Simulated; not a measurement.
Records of electronic-structure calculations.

```yaml
crystal:
  lattice:
    - [1.5994261, 0.9234291, 7.7548432]
    - [-1.5994261, 0.9234291, 7.7548432]
    - [0.0, -1.8468582, 7.7548432]
  atoms:
    - { symbol: Hf, position: [0.77941866, 0.77941866, 0.77941866] }
    - { symbol: Hf, position: [0.22058134, 0.22058134, 0.22058134] }
    - { symbol: Hf, position: [1.0, 0.0, 0.0] }
    - { symbol: "N", position: [0.61191553, 0.61191553, 0.61191553] }
    - { symbol: "N", position: [0.38808447, 0.38808447, 0.38808447] }
basis:
  ecutwfc: 500
  xc_grid: 2
hamiltonian:
  xc: r2scan
  pseudopotentials: { kind: paw, paw: { folder: soft_1 } }
kpoints:
  mp_grid: { grid: [14, 14, 14] }
scf:
  occupations: { method: fermi_dirac, width: 0.05 }
  max_iter: 150
output:
  forces: true
  stress: true
relax:
  f_tol: 0.01
  max_steps: 60
  cell: {}
checkpoint:
  write: "../r2scan.run"
  compress: false
  write_wavefunctions: false
  write_every: 100000
# title: The energy per atom of Hf3N2 (R-3m)
# method: plane-wave PAW DFT, r2SCAN; relaxation of a reference phase for chemical potentials; PAW set soft_1
# program: unnamed code
# settings: cutoff 500 eV, 14×14×14 k-mesh, smearing width 0.05 eV, PAW set soft 1
# cost: 1 run, 6.6 min in all on 4 threads of Arm Neoverse N1, shared host (the runs of this entry)
# formation energy from Hf (hcp) and N (N2 molecule): -1.605 eV/atom
# volume per atom, start and end: 13.74 and 13.86 Å³
# cell vectors at the end, lengths: 7.987, 7.987, 7.987 Å
```

Measured cost of this study's runs, whether or not they are used above (r2SCAN, 2 atoms, cutoff 500 eV):

| run | formula | k-mesh | hardware | wall time |
| --- | --- | --- | --- | --- |
| relaxation of atoms | N | 1×1×1 | 2 threads of Arm Neoverse V2, overloaded host | 44 s |
| cell relaxation | Hf | 14×14×8 | 2 threads of Arm Neoverse V2, shared host | 40 s |

[Logs are printed without paths, hosts, clocks, repeated set-up lines and the standing remarks that a program may print on its own settings, such as how far it seeks lower states.]

[Hosts, paths, dates, database ids (printed as entryN), source tags and the programs' standing remarks are cut or masked in the printed files.]
